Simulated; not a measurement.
**Magnetic state of TbCuGe from several starts**

Does TbCuGe prefer parallel or opposed moments?

Method: PBE with U = 6 eV on Tb f; plane-wave spin-polarised DFT, collinear, default PAW files, self-consistent single point.

In doubt: a part-filled 4f shell, where there is one, can sit in one of many states, so energies may not be the lowest and differences between runs may mislead.

**1. The starting structure**

Symmetry: P6_3mc, No. 186, hexagonal system. Conventional cell: a = 4.220 Å, b = 4.220 Å, c = 7.389 Å, α = 90.00°, β = 90.00°, γ = 120.00°. Nearest to Tb lie 6 Cu at 2.95 to 3.17 Å and 6 Ge at 2.97 to 3.15 Å. Nearest to Cu lie 3 Ge at 2.46 Å and 6 Tb at 2.95 to 3.17 Å. Nearest to Ge lie 3 Cu at 2.46 Å and 6 Tb at 2.97 to 3.15 Å. Farther neighbours are not listed.

**2. Start 1: ferro ++**

The first start has every moment pointing the same way.

input.yaml reads:

```yaml
crystal:
  lattice:
    - [4.2196951254, 0.0, 0.0]
    - [-2.1098475627, 3.6543631748, 0.0]
    - [0.0, 0.0, 7.38856615]
  atoms:
    - { symbol: Tb, position: [0.0, 0.0, 0.75217883], spin: 6.0 }
    - { symbol: Tb, position: [0.0, 0.0, 0.25217883], spin: 6.0 }
    - { symbol: Cu, position: [0.66666667, 0.33333333, 0.52599314] }
    - { symbol: Cu, position: [0.33333333, 0.66666667, 0.02599314] }
    - { symbol: Ge, position: [0.33333333, 0.66666667, 0.48232703] }
    - { symbol: Ge, position: [0.66666667, 0.33333333, 0.98232703] }
magnetization:
  spin_polarized: true
kpoints:
  mp_grid: { grid: [12, 12, 6] }
hamiltonian:
  xc: pbe
  hubbard: { sites: [{ species: Tb, l: f, u_eff: 6.0 }] }
scf:
  occupations: { method: fermi_dirac, width: 0.05 }
checkpoint:
  write: ground.run
  compress: false
  write_wavefunctions: false
  write_every: 100000
```

The run is started by

```sh
$ dft run input.yaml --threads 4 --pin off --max-ram 8192MiB --backend cpu --events-out ev --progress --plain --runs-dir out
```

Numbers of over 12 decimals in the logs are rounded to 6 here.

The program printed:

```text
Tb: projections on atomic orbitals take those of the free atom [Kr 4d10] 4f9 5s2 5p6 5d0 6s2, of charge +0.00 (hamiltonian.pseudopotentials.projection_atoms); the dataset's partial waves leave at most 4.5e-4 of an orbital's norm unspanned inside its sphere
Cu: projections on atomic orbitals take those of the free atom [Ne] 3s2 3p6 3d10 4s1, of charge +0.00 (hamiltonian.pseudopotentials.projection_atoms); the dataset's partial waves leave at most 2.0e-6 of an orbital's norm unspanned inside its sphere
Ge: projections on atomic orbitals take those of the free atom [Ar] 3d10 4s2 4p2, of charge +0.00 (hamiltonian.pseudopotentials.projection_atoms); the dataset's partial waves leave at most 1.2e-6 of an orbital's norm unspanned inside its sphere
Engine: dft, aarch64-unknown-linux-gnu
Pseudopotentials: kind: paw
Pseudopotential: Tb, paw, valence charge 19, recommended cutoff 420 eV (normal), Tb.paw
Pseudopotential: Cu, paw, valence charge 19, recommended cutoff 420 eV (normal), Cu.paw
Pseudopotential: Ge, paw, valence charge 14, recommended cutoff 420 eV (normal), Ge.paw
Functional definition: PBE
  parameter kappa = 0.804
  parameter beta = 0.066725
  exchange = pbe_x(kappa = kappa, mu = beta*pi^2/3)
  correlation = pbe_c(beta = beta)
Crystal: 6 atoms, lattice volume = 113.934 Å³
Basis set: ecut = 420 eV, 2251 PW (Γ)
Bands: 70, of which v1, the nominal top of the filled ones, is band 52 counted from 1 (51 counted from 0)
Symmetry: 12 space group operations
Space group: P63mc (ITA 186), of the structure as read, at distance tolerance 4.8e-5 Å
Magnetic group: BNS 186.203 (UNI 1433), of the structure as read, at distance tolerance 4.8e-5 Å
k-points: 76 of 864 (time reversal used)
Non-local potential: Tb, projectors of the file, l = 0: 3, l = 1: 2, l = 2: 2, l = 3: 3
Non-local potential: Cu, projectors of the file, l = 0: 3, l = 1: 2, l = 2: 3, l = 3: 1
Non-local potential: Ge, projectors of the file, l = 0: 2, l = 1: 2, l = 2: 3, l = 3: 1
PAW form: soft (Blöchl's): semilocal exchange-correlation on the pseudo side does not see the compensation charge
PAW one-centre angular grid: Tb, 590 points (default); XC on 64 Gauss nodes
PAW one-centre angular grid: Cu, 590 points (default); XC on 64 Gauss nodes
PAW one-centre angular grid: Ge, 590 points (default); XC on 64 Gauss nodes
Initial density: superposition of atomic densities (chi_scale 0.1, normalization cell, long waves kept (reshape's long-wave potential 0.00 eV rms))
Initial wavefunctions: pseudopotential atomic-orbital guess
Functional: x = pbe(κ = 0.804, μ = 0.219515), c = pbe(β = 0.066725)
SCF iter   1: F=—  HF=-41732.810990 eV  |F-HF|=—  |Δ(HF+E_count)|=         —  Δρ=1.11e-1 (↑9.70e-2 ↓1.11e-1)  dr2=3.24e1  dr2_m=1.11e0  M=12.107 μB ∫|m|=12.353 μB  β_m=0.30  ethr=3.10e-3  ⟨swp⟩=5.6  Hψ=35180  notcnv=0  defer=171
preconditioner: auto → Kerker (q_TF=auto, 2.687 Å⁻¹)  [metal: Δε(μ)=0.012 eV  Ē_g=13.596 eV  σ=0.050 eV  W_gap=0.06  n_scr=36 (ndim 8)  ℏωp=31.9 eV  f_vac=0.000  D(μ)=1.42/eV (n_scr^D=2)]
spin=Collinear: Kerker preconditioning applied to the charge; magnetization (m = ρ↑ − ρ↓) channel mixes plain (no charge-response kernel on spin).
SCF iter   2: F=—  HF=-41731.541330 eV  |F-HF|=—  |Δ(HF+E_count)|=    1.27e0  Δρ=5.67e-2 (↑3.18e-2 ↓5.67e-2)  dr2=4.90e0  dr2_m=7.48e-1  M=12.073 μB ∫|m|=12.287 μB  β_m=0.29  ethr=3.10e-3  ⟨swp⟩=3.1  Hψ=24156  notcnv=0
SCF iter   3: F=—  HF=-41730.818476 eV  |F-HF|=—  |Δ(HF+E_count)|=   7.23e-1  Δρ=3.90e-2 (↑1.53e-2 ↓3.90e-2)  dr2=2.20e0  dr2_m=4.80e-1  M=12.097 μB ∫|m|=12.352 μB  β_m=0.44  ethr=3.10e-3  ⟨swp⟩=2.1  Hψ=16515  notcnv=0  defer=1
SCF iter   4: F=—  HF=-41730.943083 eV  |F-HF|=—  |Δ(HF+E_count)|=   1.25e-1  Δρ=1.47e-2 (↑5.65e-3 ↓1.47e-2)  dr2=5.46e-1  dr2_m=3.75e-2  M=12.129 μB ∫|m|=12.420 μB  β_m=0.47  ethr=2.11e-3  ⟨swp⟩=1.7  Hψ=12635  notcnv=0  defer=4
SCF iter   5: F=—  HF=-41730.839239 eV  |F-HF|=—  |Δ(HF+E_count)|=   1.04e-1  Δρ=3.07e-3 (↑2.70e-3 ↓3.07e-3)  dr2=5.60e-2  dr2_m=2.99e-4  M=12.149 μB ∫|m|=12.461 μB  β_m=0.63  ethr=5.25e-4  ⟨swp⟩=3.3  Hψ=20186  notcnv=0  defer=4
SCF iter   6: F=—  HF=-41730.847403 eV  |F-HF|=—  |Δ(HF+E_count)|=   8.16e-3  Δρ=1.54e-3 (↑1.54e-3 ↓1.49e-3)  dr2=1.01e-2  dr2_m=7.81e-5  M=12.152 μB ∫|m|=12.470 μB  β_m=0.80  ethr=5.39e-5  ⟨swp⟩=2.5  Hψ=19752  notcnv=0
SCF iter   7: F=—  HF=-41730.852560 eV  |F-HF|=—  |Δ(HF+E_count)|=   5.16e-3  Δρ=5.23e-4 (↑5.23e-4 ↓3.35e-4)  dr2=7.08e-4  dr2_m=1.81e-5  M=12.153 μB ∫|m|=12.473 μB  β_m=0.86  ethr=9.72e-6  ⟨swp⟩=2.0  Hψ=20060  notcnv=0
SCF iter   8: F=—  HF=-41730.852958 eV  |F-HF|=—  |Δ(HF+E_count)|=   3.98e-4  Δρ=1.93e-4 (↑1.17e-4 ↓1.93e-4)  dr2=7.42e-5  dr2_m=1.20e-5  M=12.151 μB ∫|m|=12.469 μB  β_m=0.88  ethr=6.81e-7  ⟨swp⟩=2.0  Hψ=17333  notcnv=0
Initial density: handed on by an earlier stage of this run
SCF iter   1: F=—  HF=-41730.872687 eV  |F-HF|=—  |Δ(HF+E_count)|=         —  Δρ=1.77e-2 (↑4.67e-4 ↓1.77e-2)  dr2=5.49e-2  dr2_m=8.33e-2  M=12.136 μB ∫|m|=12.451 μB  ethr=9.62e-7  ⟨swp⟩=7.9  Hψ=55700  notcnv=0  defer=951
preconditioner: auto → Kerker (q_TF=auto, 2.687 Å⁻¹)  [metal: Δε(μ)=0.050 eV  Ē_g=14.621 eV  σ=0.050 eV  W_gap=0.23  n_scr=36 (ndim 8)  ℏωp=31.9 eV  f_vac=0.000  D(μ)=1.34/eV (n_scr^D=2)]
spin=Collinear: Kerker preconditioning applied to the charge; magnetization (m = ρ↑ − ρ↓) channel mixes plain (no charge-response kernel on spin).
SCF iter   2: F=—  HF=-41730.887110 eV  |F-HF|=—  |Δ(HF+E_count)|=   1.44e-2  Δρ=1.01e-3 (↑1.01e-3 ↓8.49e-4)  dr2=1.96e-3  dr2_m=1.76e-4  M=12.133 μB ∫|m|=12.448 μB  β_m=0.30  ethr=9.62e-7  ⟨swp⟩=4.5  Hψ=30816  notcnv=0
SCF iter   3: F=—  HF=-41730.886895 eV  |F-HF|=—  |Δ(HF+E_count)|=   2.15e-4  Δρ=6.15e-4 (↑6.15e-4 ↓1.99e-4)  dr2=2.04e-4  dr2_m=9.44e-5  M=12.133 μB ∫|m|=12.447 μB  β_m=0.31  ethr=9.62e-7  ⟨swp⟩=2.0  Hψ=18885  notcnv=0
SCF iter   4: F=—  HF=-41730.886903 eV  |F-HF|=—  |Δ(HF+E_count)|=   8.70e-6  Δρ=4.08e-4 (↑4.08e-4 ↓1.83e-4)  dr2=1.18e-4  dr2_m=5.02e-5  M=12.133 μB ∫|m|=12.447 μB  β_m=0.46  ethr=1.96e-7  ⟨swp⟩=2.0  Hψ=12883  notcnv=0
SCF iter   5: F=—  HF=-41730.886941 eV  |F-HF|=—  |Δ(HF+E_count)|=   3.78e-5  Δρ=8.36e-5 (↑8.36e-5 ↓3.01e-5)  dr2=8.35e-6  dr2_m=1.24e-6  M=12.132 μB ∫|m|=12.446 μB  β_m=0.51  ethr=1.14e-7  ⟨swp⟩=2.0  Hψ=15824  notcnv=0
SCF iter   6: F=—  HF=-41730.886943 eV  |F-HF|=—  |Δ(HF+E_count)|=   2.36e-6  Δρ=4.58e-5 (↑4.58e-5 ↓2.46e-5)  dr2=3.46e-6  dr2_m=1.77e-7  M=12.132 μB ∫|m|=12.446 μB  β_m=0.75  ethr=8.03e-9  ⟨swp⟩=2.0  Hψ=14340  notcnv=0
SCF iter   7: F=—  HF=-41730.886944 eV  |F-HF|=—  |Δ(HF+E_count)|=   5.72e-7  Δρ=6.54e-6 (↑5.12e-6 ↓6.54e-6)  dr2=7.42e-8  dr2_m=1.13e-8  M=12.132 μB ∫|m|=12.446 μB  β_m=0.73  ethr=9.62e-11  ⟨swp⟩=2.7  Hψ=34348  notcnv=0
SCF iter   8: F=—  HF=-41730.886944 eV  |F-HF|=—  |Δ(HF+E_count)|=   4.92e-8  Δρ=8.11e-6 (↑6.16e-6 ↓8.11e-6)  dr2=1.36e-7  dr2_m=6.19e-9  M=12.132 μB ∫|m|=12.445 μB  β_m=0.86  ethr=7.14e-11  ⟨swp⟩=3.1  Hψ=25497  notcnv=0
SCF iter   9: F=-41730.886944 eV  HF=-41730.886944 eV  |F-HF|=7.20e-8  |Δ(HF+E_count)|=   1.12e-7  Δρ=5.33e-6 (↑3.88e-6 ↓5.33e-6)  dr2=6.39e-8  dr2_m=2.79e-9  M=12.132 μB ∫|m|=12.445 μB  ethr=7.14e-11  ⟨swp⟩=1.4  Hψ=28482  notcnv=0
SCF 1 converged in 9 iterations: F = -41730.886944 eV  dr2 = 6.39e-8
  greatest PAW one-centre occupation: 1.000 electrons in one spin orbital (limit 2), on the Cu atom at site 2 (counted from 0), in its partial waves of l = 0
SCF converged after 17 iterations (8 of them in the search for the orbital order of the open f shells)
Magnetization: 12.1323 μB (58.0662 up, 45.9338 down)
Absolute magnetization: 12.4494 μB (∫|ρ↑−ρ↓|, with the PAW one-centre terms)
Spin contamination: 0.0311 ħ² per cell (⟨S²⟩ above its minimum at these occupations)
Per-site moments (μB) at R_I (Å): [(6.049749, 1.218667), (6.049749, 1.218667), (-0.014264, 1.013724), (-0.014264, 1.013724), (-0.036673, 1.013724), (-0.036673, 1.013724)]
Free energy (F): -41730.886944 eV
Harris-Foulkes:  -41730.886944 eV  (|F-HF|=7.20e-8)
Internal energy: -41730.876556 eV  (E = F + TS)
E sigma→0 (E₀):  -41730.881750 eV
Entropy (-TS):   -0.010388 eV (-1.731 meV/atom)
Fermi energy:    14.275818 eV
--- Per-component energies (eV) ---
  E_band       = -1002.558211
  E_kinetic    = 1541.498124
  E_local      = -18889.099060  (includes V_loc(G=0)·N_el)
  E_nonlocal   = 2916.912403
  E_hartree    = 8165.150097
  E_xc         = -716.951058
  E_vxc        = -781.053427  (∫ρ·V_xc dr)
  E_hubbard    = 0.382228  (on-site DFT+U / exact-exchange correction)
  E_vhub       = -47.258976  (the Hubbard potential's part of the band-sum identity)
  E_paw        = -20782.409566  (= ΣΔE_a)
  E_vpaw       = -2073.891193  (= ΣTr[D̂ρ^β])
  E_aug_tail   = 0.001246  (compensation charges beyond the density's cutoff)
  E_ewald      = -13966.360970
  E_smearing   = -0.010388  (= −TS)
  E_closure    = 0.000000  (closes the sum)
  Σ components = -41730.886944   (vs F -41730.886944, Δ=0.00e0)
Occupation matrices written to <dir>
```

The job ended after 2.8 min (4 threads of Arm Neoverse V1, shared host; peak memory 1.5 GiB).

In the SCF lines HF is the Harris–Foulkes energy and dr2 the Hartree energy of the density residual, in eV; the loop may stop once dr2 is under the threshold and the program's other checks hold. Hψ counts applications of the Hamiltonian.

Site moment by atom:

| atom | site moment (μB) |
| --- | --- |
| Tb1 | 6.05 |
| Tb2 | 6.05 |
| Cu3 | -0.01 |
| Cu4 | -0.01 |
| Ge5 | -0.04 |
| Ge6 | -0.04 |

The run ends ferromagnetic, with moments up to 6.05 μB.

**3. Run 2 (antiferro q=(0,1/2,0) +−−+)**

Wavevectors q are in fractions of the reciprocal vectors of the first cell as typed.

Now an order with opposed moments, at the same cutoff and smearing.

The shells start from the occupation matrices of the lowest run so far, in the hope that the orders share one orbital state.

This order needs a doubled cell of 12 atoms.

input.yaml reads:

```yaml
crystal:
  lattice:
    - [4.2196951254, 0.0, 0.0]
    - [-4.2196951254, 7.3087263496, 0.0]
    - [0.0, 0.0, 7.38856615]
  atoms:
    - { symbol: Tb, position: [0.0, 0.0, 0.75217883], spin: 6.0 }
    - { symbol: Tb, position: [0.0, 0.5, 0.75217883], spin: -6.0 }
    - { symbol: Tb, position: [0.0, 0.0, 0.25217883], spin: -6.0 }
    - { symbol: Tb, position: [0.0, 0.5, 0.25217883], spin: 6.0 }
    - { symbol: Cu, position: [0.66666667, 0.166666665, 0.52599314] }
    - { symbol: Cu, position: [0.66666667, 0.666666665, 0.52599314] }
    - { symbol: Cu, position: [0.33333333, 0.333333335, 0.02599314] }
    - { symbol: Cu, position: [0.33333333, 0.833333335, 0.02599314] }
    - { symbol: Ge, position: [0.33333333, 0.333333335, 0.48232703] }
    - { symbol: Ge, position: [0.33333333, 0.833333335, 0.48232703] }
    - { symbol: Ge, position: [0.66666667, 0.166666665, 0.98232703] }
    - { symbol: Ge, position: [0.66666667, 0.666666665, 0.98232703] }
magnetization:
  spin_polarized: true
kpoints:
  mp_grid: { grid: [12, 6, 6] }
hamiltonian:
  xc: pbe
  hubbard:
    occupation_matrices:
      a0_more:
        matrix:
          - [0.9964, 0.0, 0.0, 0.0, 0.0, 0.0, -0.0006]
          - [0.0, 0.9958, 0.0, 0.0, 0.0, 0.0, 0.0]
          - [0.0, 0.0, 0.9958, 0.0, 0.0, 0.0, 0.0]
          - [0.0, 0.0, 0.0, 0.996, 0.0, 0.0, 0.0]
          - [0.0, 0.0, 0.0, 0.0, 0.996, 0.0, 0.0]
          - [0.0, 0.0, 0.0, 0.0, 0.0, 0.9955, 0.0]
          - [-0.0006, 0.0, 0.0, 0.0, 0.0, 0.0, 0.9962]
      a0_less:
        matrix:
          - [0.562, 0.0, 0.0, 0.0, 0.0, 0.0, -0.4924]
          - [0.0, 0.0047, 0.0, 0.0, 0.0002, 0.0, 0.0]
          - [0.0, 0.0, 0.0047, 0.0002, 0.0, 0.0, 0.0]
          - [0.0, 0.0, 0.0002, 0.0077, 0.0, 0.0, 0.0]
          - [0.0, 0.0002, 0.0, 0.0, 0.0077, 0.0, 0.0]
          - [0.0, 0.0, 0.0, 0.0, 0.0, 0.0033, 0.0]
          - [-0.4924, 0.0, 0.0, 0.0, 0.0, 0.0, 0.4418]
      a1_more:
        matrix:
          - [0.9964, 0.0, 0.0, 0.0, 0.0, 0.0, 0.0006]
          - [0.0, 0.9958, 0.0, 0.0, 0.0, 0.0, 0.0]
          - [0.0, 0.0, 0.9958, 0.0, 0.0, 0.0, 0.0]
          - [0.0, 0.0, 0.0, 0.996, 0.0, 0.0, 0.0]
          - [0.0, 0.0, 0.0, 0.0, 0.996, 0.0, 0.0]
          - [0.0, 0.0, 0.0, 0.0, 0.0, 0.9955, 0.0]
          - [0.0006, 0.0, 0.0, 0.0, 0.0, 0.0, 0.9962]
      a1_less:
        matrix:
          - [0.562, 0.0, 0.0, 0.0, 0.0, 0.0, 0.4924]
          - [0.0, 0.0047, 0.0, 0.0, -0.0002, 0.0, 0.0]
          - [0.0, 0.0, 0.0047, -0.0002, 0.0, 0.0, 0.0]
          - [0.0, 0.0, -0.0002, 0.0077, 0.0, 0.0, 0.0]
          - [0.0, -0.0002, 0.0, 0.0, 0.0077, 0.0, 0.0]
          - [0.0, 0.0, 0.0, 0.0, 0.0, 0.0033, 0.0]
          - [0.4924, 0.0, 0.0, 0.0, 0.0, 0.0, 0.4418]
    sites:
      - { site: 0, l: f, u_eff: 6.0, starting_ns: [{ spin: up, occupation_matrix: a0_more }, { spin: down, occupation_matrix: a0_less }] }
      - { site: 1, l: f, u_eff: 6.0, starting_ns: [{ spin: up, occupation_matrix: a0_less }, { spin: down, occupation_matrix: a0_more }] }
      - { site: 2, l: f, u_eff: 6.0, starting_ns: [{ spin: up, occupation_matrix: a1_less }, { spin: down, occupation_matrix: a1_more }] }
      - { site: 3, l: f, u_eff: 6.0, starting_ns: [{ spin: up, occupation_matrix: a1_more }, { spin: down, occupation_matrix: a1_less }] }
scf:
  occupations: { method: fermi_dirac, width: 0.05 }
  lower_state_search: "off"
checkpoint:
  write: ground.run
  compress: false
  write_wavefunctions: false
  write_every: 100000
```

The program printed:

```text
[...]
Crystal: 12 atoms, lattice volume = 227.868 Å³
Basis set: ecut = 420 eV, 4487 PW (Γ)
Bands: 140, of which v1, the nominal top of the filled ones, is band 104 counted from 1 (103 counted from 0)
Symmetry: 4 space group operations
[...]
k-points: 100 of 432 (time reversal used)
[...]
Starting moments: Σ|m| = 24 μB on 4 of 12 sites
Starting magnetic order: antiferromagnet; a translation exchanges its spin sublattices: spin-degenerate at every k-point
[...]
SCF iter   1: F=—  HF=-83471.641695 eV  |F-HF|=—  |Δ(HF+E_count)|=         —  Δρ=1.23e-1 (↑1.23e-1 ↓1.23e-1)  dr2=9.23e1  dr2_m=2.61e0  M=0.000 μB ∫|m|=24.710 μB  β_m=1.00  ethr=3.10e-3  ⟨swp⟩=6.0  Hψ=47347  notcnv=0  defer=304
[...]
SCF iter   8: F=—  HF=-83461.756306 eV  |F-HF|=—  |Δ(HF+E_count)|=   3.19e-4  Δρ=1.00e-3 (↑1.00e-3 ↓1.00e-3)  dr2=4.08e-3  dr2_m=1.48e-5  M=0.000 μB ∫|m|=24.900 μB  β_m=0.30  ethr=2.61e-5  ⟨swp⟩=2.6  Hψ=17206  notcnv=0  defer=2533
[...]
spin-set hold released at iteration 8 (site moments contracting): the magnetisation degrees of freedom join the quasi-Newton model from the next iteration; the mixer history was flushed
SCF iter   9: F=—  HF=-83461.771317 eV  |F-HF|=—  |Δ(HF+E_count)|=   1.50e-2  Δρ=1.18e-3 (↑1.18e-3 ↓1.18e-3)  dr2=6.67e-3  dr2_m=8.56e-6  M=0.000 μB ∫|m|=24.899 μB  β_m=0.65  ethr=1.96e-6  ⟨swp⟩=2.2  Hψ=20746  notcnv=0  defer=2526
[...]
SCF iter  26: F=-83461.785378 eV  HF=-83461.785378 eV  |F-HF|=8.44e-8  |Δ(HF+E_count)|=   2.54e-6  Δρ=1.09e-6 (↑1.09e-6 ↓1.09e-6)  dr2=1.86e-9  dr2_m=1.08e-9  M=0.000 μB ∫|m|=24.894 μB  ethr=1.00e-12  ⟨swp⟩=5.0  Hψ=45937  notcnv=0
SCF 1 converged in 26 iterations: F = -83461.785378 eV  dr2 = 1.86e-9
[...]
SCF converged after 26 iterations
Magnetization: 0.0000 μB (104.0000 up, 104.0000 down)
Absolute magnetization: 24.9073 μB (∫|ρ↑−ρ↓|, with the PAW one-centre terms)
[...]
Per-site moments (μB) at R_I (Å): [(6.066823, 1.218667), (-6.066823, 1.218667), (-6.066823, 1.218667), (6.066823, 1.218667), (0.000880238, 1.013724), (-0.000880238, 1.013724), (0.000880238, 1.013724), (-0.000880238, 1.013724), (-0.00127915, 1.013724), (0.00127915, 1.013724), (-0.00127915, 1.013724), (0.00127915, 1.013724)]
Free energy (F): -83461.785378 eV
[...]
Internal energy: -83461.767708 eV  (E = F + TS)
E sigma→0 (E₀):  -83461.776543 eV
Entropy (-TS):   -0.017671 eV (-1.473 meV/atom)
Fermi energy:    14.306621 eV
[...]
--- Specified on-site occupations, and those of the state reported ---
  electrons in the specified blocks: 32.0144 specified, 32.0075 found
  site 3 (l=f) ↓: largest change of an orbital's occupation 0.0043; electrons 1.0319 specified, 1.0303 found; spectral distance 0.0011
[...]
site 1 (l=f) ↑: largest change of an orbital's occupation 0.0043; electrons 1.0319 specified, 1.0303 found; spectral distance 0.0011
[...]
Occupation matrices written to <dir>
```

Elapsed: 5.3 min, on 4 threads; peak memory 4.4 GiB; 21 min of CPU time.

Site moment by atom:

| atom | site moment (μB) |
| --- | --- |
| Tb1 | 6.07 |
| Tb2 | -6.07 |
| Tb3 | -6.07 |
| Tb4 | 6.07 |
| Cu5 | 0.00 |
| Cu6 | 0.00 |
| Cu7 | 0.00 |
| Cu8 | 0.00 |
| Ge9 | 0.00 |
| Ge10 | 0.00 |
| Ge11 | 0.00 |
| Ge12 | 0.00 |

The run ends antiferromagnetic, with moments up to 6.07 μB, 0.958 meV an atom below the first run in free energy.

(Continued in part 2 of 3.)

[Logs and program files are shortened in this print: banners, set-up blocks, solver, clock and traceback lines can be left out without a mark of their own.]

[Logs are printed without paths, hosts, clocks, repeated set-up lines and the standing remarks that a program may print on its own settings, such as how far it seeks lower states.]

[Hosts, paths, dates, database ids (printed as entryN), source tags and the programs' standing remarks are cut or masked in the printed files.]

[Where a cell is said to come from a database of computed structures, the database is the Materials Project.]
